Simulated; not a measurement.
## Cost against accuracy in the optics of BeS

Aim: to see which settings the spectrum of BeS depends on, and what each costs. The cell comes from an older database entry, whose edges can differ from later determinations, mostly by under a per cent.

Main program and level: unnamed code; DFT, PBE, plane-wave PAW, default files, scalar-relativistic, independent-particle optical response without local fields.

The database entry behind the starting cell differs from later determinations by our own check (0.1 to 0.3 % short, probably kX units), so it need not match the best structure at ambient conditions.

### 1. Starting point

It takes space group F-43m (No. 216, cubic). The conventional cell has a = 4.850 Å, b = 4.850 Å, c = 4.850 Å, α = 90.00°, β = 90.00°, γ = 90.00°. S has 4 Be at 2.10 Å nearest. Nearest to Be lie 4 S at 2.10 Å. Farther neighbours and most contacts between anions are not listed.

### 2. Spectrum

The spectrum is a sum over vertical transitions between filled and empty bands at the fixed density, so many empty bands are needed.

Contents of input.yaml:

```yaml
crystal:
  lattice:
    - [0.0, 2.425, 2.425]
    - [2.425, 0.0, 2.425]
    - [2.425, 2.425, 0.0]
  atoms:
    - { symbol: S, position: [0.75, 0.75, 0.75] }
    - { symbol: Be, position: [0.0, 0.0, 0.0] }
kpoints:
  mp_grid: { grid: [8, 8, 8] }
scf:
  occupations: { method: fixed }
hamiltonian:
  xc: pbe
  pseudopotentials: { kind: paw }
output:
  optics:
    e_range: [0, 20]
    de: 0.05
    sigma: 0.15
    nscf_kmesh: { grid: [11, 11, 11] }
    bands: auto
```

On the command line:

```sh
$ dft run input.yaml --threads 2 --pin off --max-ram 5120MiB --backend cpu --events-out ev --progress --plain --runs-dir out
```

Numbers of over 12 decimals in the logs are rounded to 6 here.

The program printed:

```text
[...]
Crystal: 2 atoms, lattice volume = 28.521 Å³
Basis set: ecut = 420 eV, 537 PW (Γ)
Bands: 8, of which v1, the nominal top of the filled ones, is band 4 counted from 1 (3 counted from 0)
[...]
Space group: F-43m (ITA 216), of the structure as read, at distance tolerance 3.1e-5 Å
k-points: 29 of 512 (time reversal used)
[...]
preconditioner: auto → none  [insulator: Δε(μ)=3.109 eV  Ē_g=12.793 eV  n_scr=0 (ndim 8)  ℏωp=19.7 eV  f_vac=0.000  ε∞_Penn≈3.4]
[...]
SCF 1 converged in 8 iterations: F = -996.963261 eV  dr2 = 1.22e-12
[...]
SCF converged after 8 iterations
Free energy (F): -996.963261 eV
[...]
Fermi energy:    5.339949 eV
[...]
(head of the table of spectra)
# eps_inf(xx yy zz) = 5.724091 5.724091 5.724091
# eps_inf_bands = all
# eps_inf_summed_bands(xx yy zz) = 5.716398 5.716398 5.716398
# eps_inf_completed(xx yy zz) = 5.724091 5.724091 5.724091
# k_sum = mesh_cells
# eps2_relative_error = 0.0006
# eps_inf_relative_error = 0.0037
# f_sum_n_eff(xx yy zz) = 6.938947 6.938947 6.938947 of n_electrons = 8.000000
# f_sum_n_eff_momentum_only(xx yy zz) = 9.044831 9.044831 9.044831
# n_bands = 23
# n_bands_set_by = photon_energy
# valid_up_to_ev = 33.872050
# evaluated_top_ev = 50.550000
# all_electron_strengths = true
# band_completion = completed
# lanczos_steps = 6
# wanted_up_to_ev = 25.647861
# change_inside_cells = 0.0000 (estimated)
```

The job ended after 9.3 s (2 threads of Arm Neoverse V1, shared host; peak memory 0.42 GiB).

Read-outs, printed or worked out from the files:

* electronic dielectric constant ε∞, mean over x, y and z (by symmetry where fewer were run): 5.724
* absorption onset, first axis (α over 10⁴ cm⁻¹, or the direct gap if that lies higher): 5.652 eV
* main peak of Im epsilon, first axis: 6.943 eV
* least direct gap on the mesh: 5.652 eV
* bands summed: 23
* spectra valid up to: 33.87 eV
* program's estimate of the k-sum error in Im epsilon: 0.06 %
* electrons in the f-sum: 6.939

Im ε, any direction against photon energy; read off at these points:

| photon energy (eV) | Im ε, any direction |
| --- | --- |
| 5.0 | 0 |
| 5.5 | 0.378 |
| 6.0 | 9.21 |
| 6.5 | 16.3 |
| 7.0 | 24.5 |
| 7.5 | 14.1 |
| 8.0 | 10.9 |
| 8.5 | 8.51 |
| 9.0 | 6.18 |
| 9.5 | 4.61 |
| 10.0 | 3.51 |
| 10.5 | 2.70 |
| 11.0 | 2.25 |
| 11.5 | 2.29 |
| 12.0 | 1.89 |
| 12.5 | 1.72 |
| 13.0 | 1.54 |
| 13.5 | 1.20 |
| 14.0 | 1.00 |
| 14.5 | 0.855 |
| 15.0 | 0.800 |
| 15.5 | 0.641 |
| 16.0 | 0.583 |
| 16.5 | 0.526 |
| 17.0 | 0.471 |
| 17.5 | 0.425 |
| 18.0 | 0.384 |
| 18.5 | 0.319 |
| 19.0 | 0.317 |
| 19.5 | 0.365 |
| 20.0 | 0.352 |

The Im ε, any direction has its highest peak at 6.95 eV. 

### 3. Settings drawn wide

A run with unusual but legal settings.

input.yaml, as its differences from that of step 2:

```diff
@@ -12,2 +12,3 @@
   occupations: { method: fixed }
+  algorithm: direct_min
 hamiltonian:
```

The program printed:

```text
[...]
Crystal: 2 atoms, lattice volume = 28.521 Å³
Basis set: ecut = 420 eV, 537 PW (Γ)
Bands: 8, of which v1, the nominal top of the filled ones, is band 4 counted from 1 (3 counted from 0)
[...]
k-points: 29 of 512 (time reversal used)
[...]
SCF 1 converged in 5 iterations: F = -996.963261 eV  dr2 = 9.08e-13
[...]
SCF converged after 5 iterations
[...]
Free energy (F): -996.963261 eV
[...]
Fermi energy:    5.339950 eV
[...]
(head of the table of spectra)
# eps_inf(xx yy zz) = 5.724092 5.724092 5.724092
# eps_inf_bands = all
# eps_inf_summed_bands(xx yy zz) = 5.716400 5.716400 5.716400
# eps_inf_completed(xx yy zz) = 5.724092 5.724092 5.724092
# k_sum = mesh_cells
# eps2_relative_error = 0.0006
# eps_inf_relative_error = 0.0037
# f_sum_n_eff(xx yy zz) = 6.938947 6.938947 6.938947 of n_electrons = 8.000000
# f_sum_n_eff_momentum_only(xx yy zz) = 9.044831 9.044831 9.044831
# n_bands = 23
# n_bands_set_by = photon_energy
# valid_up_to_ev = 33.872050
# evaluated_top_ev = 50.550000
# all_electron_strengths = true
# band_completion = completed
# lanczos_steps = 6
# wanted_up_to_ev = 25.647861
# change_inside_cells = 0.0000 (estimated)
```

Wall time 9.6 s (2 threads); peak memory 0.42 GiB.

The runs together. Table of Im ε by photon energy; read off at these points:

| photon energy (eV) | base run | settings drawn wide |
| --- | --- | --- |
| 5.0 | 0 | 0 |
| 5.5 | 0.378 | 0.378 |
| 6.0 | 9.21 | 9.21 |
| 6.5 | 16.3 | 16.3 |
| 7.0 | 24.5 | 24.5 |
| 7.5 | 14.1 | 14.1 |
| 8.0 | 10.9 | 10.9 |
| 8.5 | 8.51 | 8.51 |
| 9.0 | 6.18 | 6.18 |
| 9.5 | 4.61 | 4.61 |
| 10.0 | 3.51 | 3.51 |
| 10.5 | 2.70 | 2.70 |
| 11.0 | 2.25 | 2.25 |
| 11.5 | 2.29 | 2.29 |
| 12.0 | 1.89 | 1.89 |
| 12.5 | 1.72 | 1.72 |
| 13.0 | 1.54 | 1.54 |
| 13.5 | 1.20 | 1.20 |
| 14.0 | 1.00 | 1.00 |
| 14.5 | 0.855 | 0.855 |
| 15.0 | 0.800 | 0.800 |
| 15.5 | 0.641 | 0.641 |
| 16.0 | 0.583 | 0.583 |
| 16.5 | 0.526 | 0.526 |
| 17.0 | 0.471 | 0.471 |
| 17.5 | 0.425 | 0.425 |
| 18.0 | 0.384 | 0.384 |
| 18.5 | 0.319 | 0.319 |
| 19.0 | 0.317 | 0.317 |
| 19.5 | 0.365 | 0.365 |
| 20.0 | 0.352 | 0.352 |

ε∞ stays at 5.72, the least direct gap stays at 5.65 eV, the onset stays at 5.65 eV and the main peak stays at 6.94 eV, at about the same cost.

### 4. What came out

```yaml
electronic_dielectric_constant_eps_infinity_mean_over_x_y_and_z_by_symmetry_where_fewer_were_run_independent_particles: 5.72
absorption_onset_first_axis_alpha_over_1e4_cm_minus1_or_the_direct_gap_if_that_lies_higher: 5.65 eV
main_peak_of_im_epsilon_first_axis: 6.94 eV
```

In words: ε∞ changes by under 1 % in “settings drawn wide”. Lines 0.15 eV wide carry a tail of absorption under the direct gap, past the threshold already at 5.44 eV. Excitons and phonon-assisted transitions are missing, and so are local fields; PBE gaps are as a rule too small, which pulls the onset down and ε∞ up. In the base run ε includes the program's bounded estimate of what the bands above those summed add. Besides steps told in other documents, this task had 1 step that ran out of time; those not told in a step above aren't shown.

[Logs are printed without paths, hosts, clocks, repeated set-up lines and the standing remarks that a program may print on its own settings, such as how far it seeks lower states.]

[Hosts, paths, dates, database ids (printed as entryN), source tags and the programs' standing remarks are cut or masked in the printed files.]
